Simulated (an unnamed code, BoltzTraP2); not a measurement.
## NiO2: band edges, effective masses and transport

How do electrons and holes move in NiO2? Find the band edges, their curvature and the transport coefficients against doping.

Method: DFT LDA, scalar-relativistic, plane waves, PAW, in the unnamed code.

## Step 1: The starting structure

It takes space group R-3m (No. 166, trigonal). Conventional cell: a = 2.804 Å, b = 2.804 Å, c = 20.923 Å, α = 90.00°, β = 90.00°, γ = 120.00°. Nearest to Ni lie 6 O at 1.88 Å. Nearest to O lie 3 Ni at 1.88 Å. Farther neighbours and most contacts between anions are not listed.

Structure file:

```cif
data_structure
_symmetry_space_group_name_H-M 'R-3m:H'
_symmetry_Int_Tables_number 166
_cell_length_a 2.8043
_cell_length_b 2.8043
_cell_length_c 20.9229
_cell_angle_alpha 90.000
_cell_angle_beta 90.000
_cell_angle_gamma 120.000
_cell_volume 142.49
loop_
_atom_site_label
_atom_site_type_symbol
_atom_site_symmetry_multiplicity
_atom_site_Wyckoff_symbol
_atom_site_fract_x
_atom_site_fract_y
_atom_site_fract_z
_atom_site_occupancy
Ni1 Ni 3 a 0.00000 0.00000 0.00000 1
O1 O 6 c 0.33333 0.66667 0.28788 1
```

## Step 2: A first look on a coarse mesh

A cheap first run: it tells metal from semiconductor and sets the mesh and the occupations of what follows.

Input file input.yaml:

```yaml
crystal:
  lattice:
    - [1.402129, 0.809519, 6.974295]
    - [-1.402129, 0.809519, 6.974295]
    - [0.0, -1.619039, 6.974295]
  atoms:
    - { symbol: Ni, position: [1.0, 0.0, 0.0] }
    - { symbol: O, position: [0.621211, 0.621211, 0.621211] }
    - { symbol: O, position: [0.378789, 0.378789, 0.378789] }
kpoints:
  mp_grid: { grid: [9, 9, 9] }
hamiltonian:
  xc: lda
scf:
  occupations: { method: gaussian, width: 0.1 }
output:
  forces: true
  stress: true
  eigenvalues: true
```

The run is started by

```sh
$ dft run input.yaml --threads 2 --pin off --max-ram 5120MiB --backend cpu --events-out ev --progress --plain --runs-dir out
```

Numbers of over 12 decimals in the logs are rounded to 6 here.

Log:

```text
basis.fft_grid_basis auto: the FFT boxes are laid along the combinations [[1, 0, -1], [0, 1, -1], [0, 0, 1]] of the cell's own vectors, 2.804, 2.804 and 7.160 Å long. The dense box has 20×20×48 points. Along the cell's own vectors, as sized, it would have 48×48×48, 5.76 times as many. Of the 12 symmetry operations that the crystal satisfies within crystal.symmetry.tolerance (time reversal apart; of a slab, those that [...]
Engine: dft, x86_64-unknown-linux-gnu
Pseudopotentials: kind: paw
Pseudopotential: Ni, paw, valence charge 18, recommended cutoff 420 eV (normal), Ni.paw
Pseudopotential: O, paw, valence charge 6, recommended cutoff 420 eV (normal), O.paw
Functional definition: SPW92
  exchange = slater_x
  correlation = pw_c
Crystal: 3 atoms, lattice volume = 47.497 Å³
Basis set: ecut = 420 eV, 941 PW (Γ), FFT grids on a1−a3, a2−a3, a3
Bands: 19, of which v1, the nominal top of the filled ones, is band 15 counted from 1 (14 counted from 0)
Symmetry: 12 space group operations
Space group: R-3m (ITA 166), of the structure as read, at distance tolerance 3.6e-5 Å
k-points: 85 of 729
Non-local potential: Ni, projectors of the file, l = 0: 3, l = 1: 2, l = 2: 3, l = 3: 1
Non-local potential: O, projectors of the file, l = 0: 2, l = 1: 2, l = 2: 1
PAW form: soft (Blöchl's): semilocal exchange-correlation on the pseudo side does not see the compensation charge
PAW frozen core: Ni, regenerated for the run's functional, and the local potential with it (the file was generated under x = pbe(κ = 0.804, μ = 0.219515), c = pbe(β = 0.066725))
PAW frozen core: O, regenerated for the run's functional, and the local potential with it (the file was generated under x = pbe(κ = 0.804, μ = 0.219515), c = pbe(β = 0.066725))
PAW one-centre angular grid: Ni, 590 points (default); XC on 64 Gauss nodes
PAW one-centre angular grid: O, 110 points (default); XC on 64 Gauss nodes
Initial density: superposition of atomic densities (neutral atoms: chi_scale 0, normalization atom), corrected by the library's trained network
Initial wavefunctions: pseudopotential atomic-orbital guess
Functional: x = slater, c = lda
SCF iter   1: F=—  HF=-6880.916361 eV  |F-HF|=—  |Δ(HF+E_count)|=         —  Δρ=1.50e-2  dr2=8.15e-2  ethr=1.77e-3  ⟨swp⟩=6.0  Hψ=8159  notcnv=0
preconditioner: auto → none  [insulator: Δε(μ)=1.295 eV  Ē_g=12.000 eV  σ=0.100 eV  W_gap=1.00  n_scr=4 (ndim 8)  ℏωp=25.3 eV  f_vac=0.439  D(μ)=0.00/eV (n_scr^D=0)  ε∞_Penn≈5.4]
SCF iter   2: F=—  HF=-6880.919865 eV  |F-HF|=—  |Δ(HF+E_count)|=   3.50e-3  Δρ=2.71e-2  dr2=2.53e-1  ethr=2.72e-4  ⟨swp⟩=2.0  Hψ=3525  notcnv=0  recentre
SCF iter   3: F=—  HF=-6880.903292 eV  |F-HF|=—  |Δ(HF+E_count)|=   1.66e-2  Δρ=1.34e-2  dr2=7.84e-2  ethr=2.72e-4  ⟨swp⟩=2.0  Hψ=2781  notcnv=0
SCF iter   4: F=—  HF=-6880.892947 eV  |F-HF|=—  |Δ(HF+E_count)|=   1.03e-2  Δρ=2.04e-3  dr2=5.14e-4  ethr=2.61e-4  ⟨swp⟩=2.2  Hψ=2557  notcnv=0
SCF iter   5: F=—  HF=-6880.892772 eV  |F-HF|=—  |Δ(HF+E_count)|=   1.75e-4  Δρ=4.03e-4  dr2=3.34e-5  ethr=1.71e-6  ⟨swp⟩=2.1  Hψ=2461  notcnv=0
SCF iter   6: F=—  HF=-6880.892756 eV  |F-HF|=—  |Δ(HF+E_count)|=   1.55e-5  Δρ=7.35e-5  dr2=8.53e-7  ethr=1.11e-7  ⟨swp⟩=2.0  Hψ=2550  notcnv=0
SCF iter   7: F=—  HF=-6880.892757 eV  |F-HF|=—  |Δ(HF+E_count)|=   2.81e-8  Δρ=4.07e-5  dr2=5.49e-7  ethr=3.33e-10  ⟨swp⟩=7.8  Hψ=8437  notcnv=0
SCF iter   8: F=-6880.892756 eV  HF=-6880.892756 eV  |F-HF|=3.35e-10  |Δ(HF+E_count)|=   4.40e-8  Δρ=2.06e-6  dr2=8.53e-10  ethr=3.33e-10  ⟨swp⟩=4.0  Hψ=6490  notcnv=0
SCF 1 converged in 8 iterations: F = -6880.892756 eV  dr2 = 8.53e-10
  greatest PAW one-centre occupation: 1.000 electrons in one spin orbital (limit 2), on the Ni atom at site 0 (counted from 0), in its partial waves of l = 1
SCF converged after 8 iterations
Free energy (F): -6880.892756 eV
Harris-Foulkes:  -6880.892756 eV  (|F-HF|=3.35e-10)
Internal energy: -6880.892756 eV  (E = F + TS)
E sigma→0 (E₀):  -6880.892756 eV
Fermi energy:    2.248358 eV
--- Per-component energies (eV) ---
  E_band       = -663.694751
  E_kinetic    = 620.986611
  E_local      = -9971.109857  (includes V_loc(G=0)·N_el)
  E_nonlocal   = 728.704268
  E_hartree    = 4414.383965
  E_xc         = -227.540177
  E_vxc        = -293.264514  (∫ρ·V_xc dr)
  E_paw        = -1845.282589  (= ΣΔE_a)
  E_vpaw       = -577.781838  (= ΣTr[D̂ρ^β])
  E_aug_tail   = 0.004772  (compensation charges beyond the density's cutoff)
  E_ewald      = -601.667712
  E_core_change = 0.627963  (= ΣΔE_core)
  E_smearing   = -0.000000  (= −TS)
  E_closure    = 0.000000  (closes the sum)
  Σ components = -6880.892756   (vs F -6880.892756, Δ=0.00e0)
--- Forces (eV/Å), atoms counted from 1 ---
  atom   1  Ni     0.00000000     0.00000000     0.00000000
  atom   2  O      0.00000000    -0.00000002     0.97570583
  atom   3  O      0.00000000     0.00000002    -0.97570583
  max |Σ_I F_I| component: 1.11e-16 eV/Å
--- Stress (GPa, compression-positive) ---
       -8.742146       0.000000       0.000000
        0.000000      -8.742146      -0.000000
        0.000000      -0.000000      -6.295661
  P = ⅓ Tr σ = -7.9267 GPa (-79.267 kbar)
--- Band table (eV; the first three rows and the last of 85) ---
  k-point 0: bands = [... 11 lower, 0.3493, 0.6647, 0.6647, 1.5281, 3.9314, 3.9314, 8.5826, 11.8101]
  k-point 1: bands = [... 11 lower, 0.4541, 0.6487, 0.8901, 1.6092, 3.5359, 3.8400, 9.0116, 12.1655]
  k-point 2: bands = [... 11 lower, 0.3316, 0.9741, 1.0073, 1.4821, 2.8855, 3.7106, 10.0709, 12.9785]
  k-point 84: bands = [... 11 lower, 0.4463, 0.6125, 0.8904, 1.6265, 3.5328, 3.8401, 9.6857, 10.5273]
```

The job ended after 1.4 s (2 threads of AMD EPYC 9R45, shared host; peak memory 0.41 GiB).

This run has no spin polarisation, although Ni can carry a moment.

Numbers from this step:

```yaml
free_energy: -6880.8928 eV
pressure: -7.927 GPa
energy_per_atom: -2293.6309 eV
volume_per_atom: 15.83 Å³
vbm_k: 0.4444, 0.4444, -0.4444
cbm_k: 0.2222, 0.4444, 0.4444
gap_on_the_ground_state_mesh: 1.244 eV
direct_gap_on_the_ground_state_mesh: 1.376 eV
```

Force by atom:

| atom | x (eV/Å) | y (eV/Å) | z (eV/Å) | size |
| --- | --- | --- | --- | --- |
| Ni1 | 0.000 | 0.000 | 0.000 | 0.000 |
| O2 | 0.000 | 0.000 | 0.976 | 0.976 |
| O3 | 0.000 | 0.000 | -0.976 | 0.976 |

The cell starts stretched (-7.9 GPa), and the mesh shows a gap of 1.24 eV.

## Step 3: Rough relaxation

The start is far from rest, so a rough relaxation on the coarse mesh comes first.

input.yaml: that of step 2 with these lines changed.

```diff
@@ -19 +19,6 @@
   eigenvalues: true
+relax:
+  adjacent_minimum: "off"
+  f_tol: 0.05
+  max_steps: 80
+  cell: { stress_tol: 0.5 }
```

Log:

```text
[...]
Crystal: 3 atoms, lattice volume = 47.497 Å³
Basis set: ecut = 420 eV, 941 PW (Γ), FFT grids on a1−a3, a2−a3, a3
Bands: 19, of which v1, the nominal top of the filled ones, is band 15 counted from 1 (14 counted from 0)
Symmetry: 12 space group operations
[...]
k-points: 85 of 729
[...]
SCF iter   1: F=—  HF=-6880.916361 eV  |F-HF|=—  |Δ(HF+E_count)|=         —  Δρ=1.50e-2  dr2=8.15e-2  ethr=1.77e-3  ⟨swp⟩=6.0  Hψ=8159  notcnv=0
[...]
SCF iter   8: F=-6880.892756 eV  HF=-6880.892756 eV  |F-HF|=3.31e-10  |Δ(HF+E_count)|=   4.41e-8  Δρ=2.06e-6  dr2=8.55e-10  ethr=3.33e-10  ⟨swp⟩=4.0  Hψ=6499  notcnv=0
SCF 1 converged in 8 iterations: F = -6880.892756 eV  dr2 = 8.55e-10
[...]
relax step   1: F+E_penalty+E_count = -6880.89275647 eV  Δ(F+E_penalty+E_count) = +0.000e0 eV  max|allowed force component| = 9.757e-1 eV/Å  Δτ_max = 0.0000 Å  P = -7.927 GPa  Ω = 47.497 Å³  (8 SCF iters, dr2 threshold 1.00e-7 eV, accepted)
Crystal: 3 atoms, lattice volume = 46.713 Å³
Basis set: ecut = 420 eV, 911 PW (Γ), FFT grids on a1−a3, a2−a3, a3
[...]
iter 1 solved again at ethr=4.19e-5 eV; its pass at ethr=3.10e-3 eV (dr2=1.26e-2 eV) is discarded
[...]
SCF iter   6: F=-6880.948167 eV  HF=-6880.948167 eV  |F-HF|=7.36e-8  |Δ(HF+E_count)|=   1.14e-6  Δρ=2.73e-5  dr2=1.57e-7  ethr=1.00e-9  ⟨swp⟩=6.1  Hψ=9577  notcnv=0
SCF 2 converged in 6 iterations: F = -6880.948167 eV  dr2 = 1.57e-7
[...]
relax step   2: F+E_penalty+E_count = -6880.94816684 eV  Δ(F+E_penalty+E_count) = -5.541e-2 eV  max|allowed force component| = 5.699e-1 eV/Å  Δτ_max = 0.0118 Å  P = -4.554 GPa  Ω = 46.713 Å³  energy of the carried Pulay correction = +4.016e-3 eV  (6 SCF iters, dr2 threshold 3.00e-7 eV, accepted)
Crystal: 3 atoms, lattice volume = 45.974 Å³
Basis set: ecut = 420 eV, 893 PW (Γ), FFT grids on a1−a3, a2−a3, a3
[...]
SCF iter   6: F=-6880.975111 eV  HF=-6880.975111 eV  |F-HF|=3.23e-8  |Δ(HF+E_count)|=   4.55e-6  Δρ=3.15e-5  dr2=1.60e-7  ethr=1.00e-9  ⟨swp⟩=7.4  Hψ=10041  notcnv=0
SCF 3 converged in 6 iterations: F = -6880.975111 eV  dr2 = 1.60e-7
relax step   3: F+E_penalty+E_count = -6880.97511123 eV  Δ(F+E_penalty+E_count) = -2.694e-2 eV  max|allowed force component| = 5.893e-2 eV/Å  Δτ_max = 0.0229 Å  P = +0.586 GPa  Ω = 45.974 Å³  energy of the carried Pulay correction = +7.859e-3 eV  (6 SCF iters, dr2 threshold 3.00e-7 eV, accepted)
[...]
relax step   4: F+E_penalty+E_count = -6880.97467263 eV  Δ(F+E_penalty+E_count) = +4.386e-4 eV  max|allowed force component| = 6.491e-3 eV/Å  Δτ_max = 0.0009 Å  P = -0.005 GPa  Ω = 46.118 Å³  energy of the carried Pulay correction = +7.103e-3 eV  (5 SCF iters, dr2 threshold 3.00e-7 eV, accepted)
[...]
SCF iter   6: F=-6880.968922 eV  HF=-6880.968922 eV  |F-HF|=1.02e-10  |Δ(HF+E_count)|=  3.61e-10  Δρ=6.29e-7  dr2=1.40e-10  ethr=6.61e-12  ⟨swp⟩=3.2  Hψ=6399  notcnv=0
SCF 5 converged in 6 iterations: F = -6880.968922 eV  dr2 = 1.40e-10
relax step   5: F+E_penalty+E_count = -6880.96892218 eV  Δ(F+E_penalty+E_count) = +5.750e-3 eV  max|allowed force component| = 7.093e-3 eV/Å  Δτ_max = 0.0000 Å  P = -0.206 GPa  Ω = 46.118 Å³  stress off target by 2.71e-1 GPa  SCF on the basis re-selected at this cell (its energy is not comparable with the rows above)  (6 SCF iters)
basis re-selected at this cell: Δ(F+E_penalty+E_count) = +5.750e-3 eV, ΔP = -0.201 GPa vs the last step (what re-selecting the basis moved, of the pressure what is left beyond the Pulay correction that the steps carried, after the strain that the cell walked since its last selection, with what the two solves' SCF thresholds leave and, on support functions, any second-order correction that the steps lacked; it is no m [...]
SCF converged after 6 iterations
Free energy (F): -6880.968922 eV
[...]
Internal energy: -6880.968922 eV  (E = F + TS)
E sigma→0 (E₀):  -6880.968922 eV
Fermi energy:    2.677798 eV
[...]
--- Forces (eV/Å), atoms counted from 1 ---
  atom   1  Ni    -0.00000000    -0.00000000     0.00000000
  atom   2  O      0.00000000    -0.00000000     0.00709330
  atom   3  O      0.00000000     0.00000000    -0.00709330
  max |Σ_I F_I| component: 1.73e-18 eV/Å
--- Stress (GPa, compression-positive) ---
       -0.270961      -0.000000      -0.000000
       -0.000000      -0.270961      -0.000000
       -0.000000      -0.000000      -0.076125
  P = ⅓ Tr σ = -0.2060 GPa (-2.060 kbar)
--- Band table (eV; the first three rows and the last of 85) ---
  k-point 0: bands = [... 11 lower, 0.5580, 0.9212, 0.9212, 1.9321, 4.4907, 4.4907, 9.0117, 12.3509]
  k-point 1: bands = [... 11 lower, 0.7131, 0.9072, 1.1662, 1.9937, 4.0679, 4.3885, 9.4190, 12.7027]
  k-point 2: bands = [... 11 lower, 0.5966, 1.2935, 1.2980, 1.8342, 3.3588, 4.2446, 10.4501, 13.4961]
  k-point 84: bands = [... 11 lower, 0.7028, 0.8774, 1.1661, 2.0108, 4.0654, 4.3883, 9.9636, 11.2475]
--- Relaxed structure (4 steps of the walk, 4 accepted, 1 SCFs on fresh bases) ---
  F+E_penalty+E_count = -6880.96892218 eV   max|allowed force component| = 7.093e-3 eV/Å   (the final SCF, on the basis selected at the relaxed cell)
  cell:  # Å, volume = 46.1184 Å³
    - [1.379328, 0.796355, 6.997582]
    - [-1.379328, 0.796355, 6.997582]
    - [0, -1.592711, 6.997582]
  atoms:
    - { symbol: Ni, position: [1.0, 0.0, 0.0] }
    - { symbol: O, position: [0.622825, 0.622825, 0.622825] }
    - { symbol: O, position: [0.377175, 0.377175, 0.377175] }
```

Elapsed: 3.6 s, on 2 threads; peak memory 0.43 GiB.

The steps of the relaxation:

| step | energy less that of the first step (eV) | largest force component (eV/Å) | pressure (GPa) | volume (Å³) |
| --- | --- | --- | --- | --- |
| 1 | 0.0000 | 0.9757 | -7.93 | 47.50 |
| 2 | -0.0554 | 0.5699 | -4.55 | 46.71 |
| 3 | -0.0824 | 0.0589 | 0.59 | 45.97 |
| 4 | -0.0819 | 0.0065 | 0.00 | 46.12 |
| 5* | -0.0762 | 0.0071 | -0.21 | 46.12 |

Relaxation steps marked * repeat the geometry before them on a plane-wave basis chosen anew for their cell, so energy and pressure can jump there.

Forces are held to the 12 operations that the run works with; a distortion that breaks them can't arise in this run.

| conventional cell, symmetrised | before | after | change |
| --- | --- | --- | --- |
| a (Å) | 2.804 | 2.759 | -1.6 % |
| b (Å) | 2.804 | 2.759 | -1.6 % |
| c (Å) | 20.923 | 20.993 | +0.3 % |
| volume (Å³/atom) | 15.83 | 15.37 | -2.9 % |

The atoms that moved most (Å, as changes of fractional coordinates times the final cell):

| atom | dx | dy | dz | length |
| --- | --- | --- | --- | --- |
| O3 | 0.000 | 0.000 | -0.034 | 0.034 |
| O2 | 0.000 | 0.000 | 0.034 | 0.034 |

Final coordinates:

```xyz
3
Lattice="1.3793 0.7964 6.9976 -1.3793 0.7964 6.9976 0.0000 -1.5927 6.9976" Properties=species:S:1:pos:R:3 pbc="T T T"
Ni    1.3793    0.7964    6.9976
O     0.0000    0.0000   13.0748
O     0.0000    0.0000    7.9179
```

This step gave:

```yaml
free_energy: -6880.9689 eV
pressure: -0.2060 GPa
energy_per_atom: -2293.6563 eV
volume_per_atom: 15.37 Å³
cbm_k: 0.1111, 0.3333, 0.3333
gap_on_the_ground_state_mesh: 1.335 eV
direct_gap_on_the_ground_state_mesh: 1.500 eV
```

The relaxation ends with a largest force component of 0.0071 eV/Å and a pressure of -0.21 GPa.

[end of part 1 of 4]

[Launcher and loader lines and one remark on files are left out of these logs.]

[Logs are printed without paths, hosts, clocks, repeated set-up lines and the standing remarks that a program may print on its own settings, such as how far it seeks lower states.]

[Hosts, paths, dates, database ids (printed as entryN), source tags and the programs' standing remarks are cut or masked in the printed files.]
